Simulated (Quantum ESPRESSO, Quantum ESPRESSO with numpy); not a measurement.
# BN: band edges against volume, part 2 of 2

How do the gap and the masses of BN follow its volume? The cell was relaxed beforehand at this level; its volume lies 0.2 % under that of the starting entry.

Quantum ESPRESSO 7.5; DFT PBE, scalar-relativistic, plane waves, PseudoDojo norm-conserving pseudopotentials, table sr-pbe-0.4.1-standard.

So far, gap (eV): step 4 (band edges, V/V0 = 1) 4.53; step 8 (cell volume +2.0 %) 4.50; step 10 (cell volume -4.0 %) 4.58; step 12 (cell volume +4.0 %) 4.47; step 14 (cell volume -6.0 %) 4.60.

### Step 16. Band edges, V/V0 = 1.06

bands.in

```
&CONTROL
  verbosity = 'high'
  calculation = 'bands'
  prefix      = 'x'
  outdir      = './tmp'
  pseudo_dir  = './pseudo'
/
&SYSTEM
  nbnd = 12
  ibrav       = 0
  nat         = 2
  ntyp        = 2
  ecutwfc     = 84.0
  occupations = 'smearing'
  smearing    = 'gaussian'
  degauss     = 0.001
/
&ELECTRONS
  diago_full_acc = .true.
  diago_thr_init = 1.0d-9
  conv_thr         = 1.0d-10
  mixing_beta      = 0.7
  electron_maxstep = 100
/
ATOMIC_SPECIES
 B      10.8100  B.upf
 N      14.0070  N.upf
CELL_PARAMETERS angstrom
     0.000000000    1.847233255    1.847233255
     1.847233255    0.000000000    1.847233255
     1.847233255    1.847233255    0.000000000
ATOMIC_POSITIONS crystal
 B      0.000000000   0.000000000   0.000000000
 N      0.250000000   0.250000000   0.250000000
K_POINTS crystal
 106
   0.000000000  0.500000000  0.500000000 1
   0.000000000  0.511759852  0.511759852 1
   0.011759852  0.500000000  0.511759852 1
   0.011759852  0.511759852  0.500000000 1
   0.008315471  0.508315471  0.516630942 1
  -0.008315471  0.508315471  0.500000000 1
   0.008315471  0.516630942  0.508315471 1
  -0.008315471  0.500000000  0.508315471 1
      [... 98 more points cut here ...]
```

Launch:

```console
$ OMP_NUM_THREADS=1 mpirun -n 4 pw.x -nk 4 -in bands.in > bands.out
```

Wall time 3.9 s (4 MPI ranks of Intel Xeon at 2.60GHz (Ice Lake), shared host); peak memory 0.16 GiB.

Principal masses from central differences at 0.008 and 0.03 1/Å; none where several bands meet, where no mass tensor could be fitted or where the gap at the point is too small for a parabola; 0.04 and 0.08 1/Å away from Γ, extrapolated to zero step, since the plane-wave count jumps with k. Band extrema:

| band | point | k1 | k2 | k3 | valleys in the zone | degeneracy | E - E_VBM (eV) | direct gap there (eV) | m1 (m_e) | m2 (m_e) | m3 (m_e) | DOS mass of one valley (m_e) | conductivity mass (m_e) | non-parabolicity (1/eV) |
| --- | --- | --- | --- | --- | --- | --- | --- | --- | --- | --- | --- | --- | --- | --- |
| conduction | X | 0 | 0.5 | 0.5 | 3 | 1 | 4.45 | 9.046 | 0.305 | 0.305 | 0.944 | 0.445 | 0.394 | - |
| valence | Γ | 0 | 0 | 0 | 1 | 3 | 0 | 8.559 | - | - | - | - | - | - |

The gap is 4.450 eV, -75 meV against the first member of the series.

### Step 17. Cell, V/V0 = 0.91

The cell differs from the one that the last finished run ended in (a 2.612 → 2.483 Å, b 2.612 → 2.483 Å, c 2.612 → 2.483 Å).

scf.in

```
&CONTROL
  calculation = 'scf'
  prefix      = 'x'
  outdir      = './tmp'
  pseudo_dir  = './pseudo'
  tprnfor     = .true.
  tstress     = .true.
/
&SYSTEM
  ibrav       = 0
  nat         = 2
  ntyp        = 2
  ecutwfc     = 84.0
  occupations = 'smearing'
  smearing    = 'gaussian'
  degauss     = 0.001
/
&ELECTRONS
  conv_thr         = 1.0d-10
  mixing_beta      = 0.7
  electron_maxstep = 100
/
ATOMIC_SPECIES
 B      10.8100  B.upf
 N      14.0070  N.upf
CELL_PARAMETERS angstrom
     0.000000000    1.755632374    1.755632374
     1.755632374    0.000000000    1.755632374
     1.755632374    1.755632374    0.000000000
ATOMIC_POSITIONS crystal
 B      0.000000000   0.000000000   0.000000000
 N      0.250000000   0.250000000   0.250000000
K_POINTS automatic
 8 8 8 0 0 0
```

Launch:

```console
$ OMP_NUM_THREADS=1 mpirun -n 4 pw.x -nk 4 -in scf.in > scf.out
```

Wall time 1.8 s (4 MPI ranks); peak memory 0.16 GiB.

The pressure is 41.62 GPa.

The run ends at a pressure of 41.62 GPa.

### Step 18. Band edges, V/V0 = 0.91

bands.in

```
&CONTROL
  verbosity = 'high'
  calculation = 'bands'
  prefix      = 'x'
  outdir      = './tmp'
  pseudo_dir  = './pseudo'
/
&SYSTEM
  nbnd = 12
  ibrav       = 0
  nat         = 2
  ntyp        = 2
  ecutwfc     = 84.0
  occupations = 'smearing'
  smearing    = 'gaussian'
  degauss     = 0.001
/
&ELECTRONS
  diago_full_acc = .true.
  diago_thr_init = 1.0d-9
  conv_thr         = 1.0d-10
  mixing_beta      = 0.7
  electron_maxstep = 100
/
ATOMIC_SPECIES
 B      10.8100  B.upf
 N      14.0070  N.upf
CELL_PARAMETERS angstrom
     0.000000000    1.755632374    1.755632374
     1.755632374    0.000000000    1.755632374
     1.755632374    1.755632374    0.000000000
ATOMIC_POSITIONS crystal
 B      0.000000000   0.000000000   0.000000000
 N      0.250000000   0.250000000   0.250000000
K_POINTS crystal
 106
   0.000000000  0.500000000  0.500000000 1
   0.000000000  0.511176703  0.511176703 1
   0.011176703  0.500000000  0.511176703 1
   0.011176703  0.511176703  0.500000000 1
   0.007903122  0.507903122  0.515806245 1
  -0.007903122  0.507903122  0.500000000 1
   0.007903122  0.515806245  0.507903122 1
  -0.007903122  0.500000000  0.507903122 1
      [... 98 more points cut here ...]
```

Launch:

```console
$ OMP_NUM_THREADS=1 mpirun -n 4 pw.x -nk 4 -in bands.in > bands.out
```

Wall time 3.3 s (4 MPI ranks); peak memory 0.16 GiB; 13 s of CPU time.

Principal masses from central differences at 0.008 and 0.03 1/Å; none where several bands meet, where no mass tensor could be fitted or where the gap at the point is too small for a parabola; 0.04 and 0.08 1/Å away from Γ, extrapolated to zero step, since the plane-wave count jumps with k. Band extrema:

```
      band  point  k1   k2   k3  valleys in the zone  degeneracy  E - E_VBM (eV)  direct gap there (eV)  m1 (m_e)  m2 (m_e)  m3 (m_e)  DOS mass of one valley (m_e)  conductivity mass (m_e)  non-parabolicity (1/eV)
conduction      X   0  0.5  0.5                    3           1            4.64                  9.995     0.295     0.295     0.879                         0.425                    0.379                        -
   valence      Γ   0    0    0                    1           3               0                  9.306         -         -         -                             -                        -                        -
```

The gap is 4.640 eV, +115 meV against the first member of the series.

### Step 19. Cell, V/V0 = 0.88

The cell differs from the one that the last finished run ended in (a 2.483 → 2.455 Å, b 2.483 → 2.455 Å, c 2.483 → 2.455 Å).

scf.in: that of step 17 with these lines changed.

```diff
@@ -26,5 +26,5 @@
 CELL_PARAMETERS angstrom
-     0.000000000    1.755632374    1.755632374
-     1.755632374    0.000000000    1.755632374
-     1.755632374    1.755632374    0.000000000
+     0.000000000    1.736123733    1.736123733
+     1.736123733    0.000000000    1.736123733
+     1.736123733    1.736123733    0.000000000
 ATOMIC_POSITIONS crystal
```

Launch:

```console
$ OMP_NUM_THREADS=1 mpirun -n 4 pw.x -nk 4 -in scf.in > scf.out
```

Wall time 1.7 s (4 MPI ranks); peak memory 0.16 GiB.

The pressure is 59.94 GPa.

The run ends at a pressure of 59.94 GPa.

### Step 20. Band edges, V/V0 = 0.88

bands.in

```
&CONTROL
  verbosity = 'high'
  calculation = 'bands'
  prefix      = 'x'
  outdir      = './tmp'
  pseudo_dir  = './pseudo'
/
&SYSTEM
  nbnd = 12
  ibrav       = 0
  nat         = 2
  ntyp        = 2
  ecutwfc     = 84.0
  occupations = 'smearing'
  smearing    = 'gaussian'
  degauss     = 0.001
/
&ELECTRONS
  diago_full_acc = .true.
  diago_thr_init = 1.0d-9
  conv_thr         = 1.0d-10
  mixing_beta      = 0.7
  electron_maxstep = 100
/
ATOMIC_SPECIES
 B      10.8100  B.upf
 N      14.0070  N.upf
CELL_PARAMETERS angstrom
     0.000000000    1.736123733    1.736123733
     1.736123733    0.000000000    1.736123733
     1.736123733    1.736123733    0.000000000
ATOMIC_POSITIONS crystal
 B      0.000000000   0.000000000   0.000000000
 N      0.250000000   0.250000000   0.250000000
K_POINTS crystal
 106
   0.000000000  0.500000000  0.500000000 1
   0.000000000  0.511052507  0.511052507 1
   0.011052507  0.500000000  0.511052507 1
   0.011052507  0.511052507  0.500000000 1
   0.007815303  0.507815303  0.515630605 1
  -0.007815303  0.507815303  0.500000000 1
   0.007815303  0.515630605  0.507815303 1
  -0.007815303  0.500000000  0.507815303 1
      [... 98 more points cut here ...]
```

Launch:

```console
$ OMP_NUM_THREADS=1 mpirun -n 4 pw.x -nk 4 -in bands.in > bands.out
```

Wall time 3.2 s (4 MPI ranks); peak memory 0.16 GiB.

Principal masses from central differences at 0.008 and 0.03 1/Å; none where several bands meet, where no mass tensor could be fitted or where the gap at the point is too small for a parabola; 0.04 and 0.08 1/Å away from Γ, extrapolated to zero step, since the plane-wave count jumps with k. Band extrema:

| band | point | k1 | k2 | k3 | valleys in the zone | degeneracy | E - E_VBM (eV) | direct gap there (eV) | m1 (m_e) | m2 (m_e) | m3 (m_e) | DOS mass of one valley (m_e) | conductivity mass (m_e) | non-parabolicity (1/eV) |
| --- | --- | --- | --- | --- | --- | --- | --- | --- | --- | --- | --- | --- | --- | --- |
| conduction | X | 0 | 0.5 | 0.5 | 3 | 1 | 4.679 | 10.22 | 0.294 | 0.294 | 0.869 | 0.422 | 0.377 | - |
| valence | Γ | 0 | 0 | 0 | 1 | 3 | 0 | 9.472 | - | - | - | - | - | - |

The gap is 4.679 eV, +154 meV against the first member of the series.

### Step 21. The series

This step: DFT PBE, scalar-relativistic, plane waves, PseudoDojo norm-conserving pseudopotentials, table sr-pbe-0.4.1-standard (Quantum ESPRESSO with numpy post-processing).

Volume imposed; symmetry fixes shape and sites; hole masses are thermal values and scatter by a few per cent. Series, by row:

```
V/V0  strain of the first free axis  strain of the second free axis  pressure (GPa)  volume (Å³/atom)  gap (eV)  VBM  CBM  electron conductivity mass (m_e)  hole conductivity mass (m_e)
0.88                              -                               -           59.94             5.233     4.679    Γ    X                             0.377                         0.655
0.91                              -                               -           41.62             5.411      4.64    Γ    X                             0.379                         0.656
0.94                              -                               -           25.74              5.59     4.601    Γ    X                             0.382                         0.655
0.96                              -                               -           16.34             5.709     4.576    Γ    X                             0.384                         0.659
0.98                              -                               -            7.79             5.828      4.55    Γ    X                             0.386                         0.664
   1                              -                               -               0             5.946     4.525    Γ    X                             0.388                         0.671
1.02                              -                               -           -7.09             6.065       4.5    Γ    X                              0.39                         0.678
1.04                              -                               -          -13.54             6.184     4.475    Γ    X                             0.392                         0.681
1.06                              -                               -          -19.43             6.303      4.45    Γ    X                             0.394                          0.69
```

### Step 22. Outcome

```yaml
v_v0_0p88: gap 4.679 eV, electron conductivity mass 0.377 mₑ, pressure 59.9 GPa
v_v0_0p91: gap 4.640 eV, electron conductivity mass 0.379 mₑ, pressure 41.6 GPa
v_v0_0p94: gap 4.601 eV, electron conductivity mass 0.382 mₑ, pressure 25.7 GPa
v_v0_0p96: gap 4.576 eV, electron conductivity mass 0.384 mₑ, pressure 16.3 GPa
v_v0_0p98: gap 4.550 eV, electron conductivity mass 0.386 mₑ, pressure 7.8 GPa
v_v0_1: gap 4.525 eV, electron conductivity mass 0.388 mₑ, pressure 0.0 GPa
v_v0_1p02: gap 4.500 eV, electron conductivity mass 0.39 mₑ, pressure -7.1 GPa
v_v0_1p04: gap 4.475 eV, electron conductivity mass 0.392 mₑ, pressure -13.5 GPa
v_v0_1p06: gap 4.450 eV, electron conductivity mass 0.394 mₑ, pressure -19.4 GPa
```

A parabola through the 5 volumes nearest rest with the conduction minimum at X gives dE_g/dlnV = -1.26 eV at V/V0 = 1, and the pressures give a bulk modulus of 372 GPa there, so the gap moves by 3 meV/GPa. The structure type is kept, and no dislocations or phase changes relieve the strain. Masses in the series are curvatures where the edge is a single band and thermal averages where it is degenerate or crowded, so they are not all alike in kind. Semilocal functionals usually give gaps that are too small, and light masses that are too light along with them. Without spin–orbit coupling the valence top is threefold; the coupling would split off one band and change the heavy-hole masses.

[Launcher and loader lines and one remark on files are left out of these logs.]

[Logs are printed without paths, hosts, clocks, repeated set-up lines and the standing remarks that a program may print on its own settings, such as how far it seeks lower states.]

[Hosts, paths, dates, database ids (printed as entryN), source tags and the programs' standing remarks are cut or masked in the printed files.]
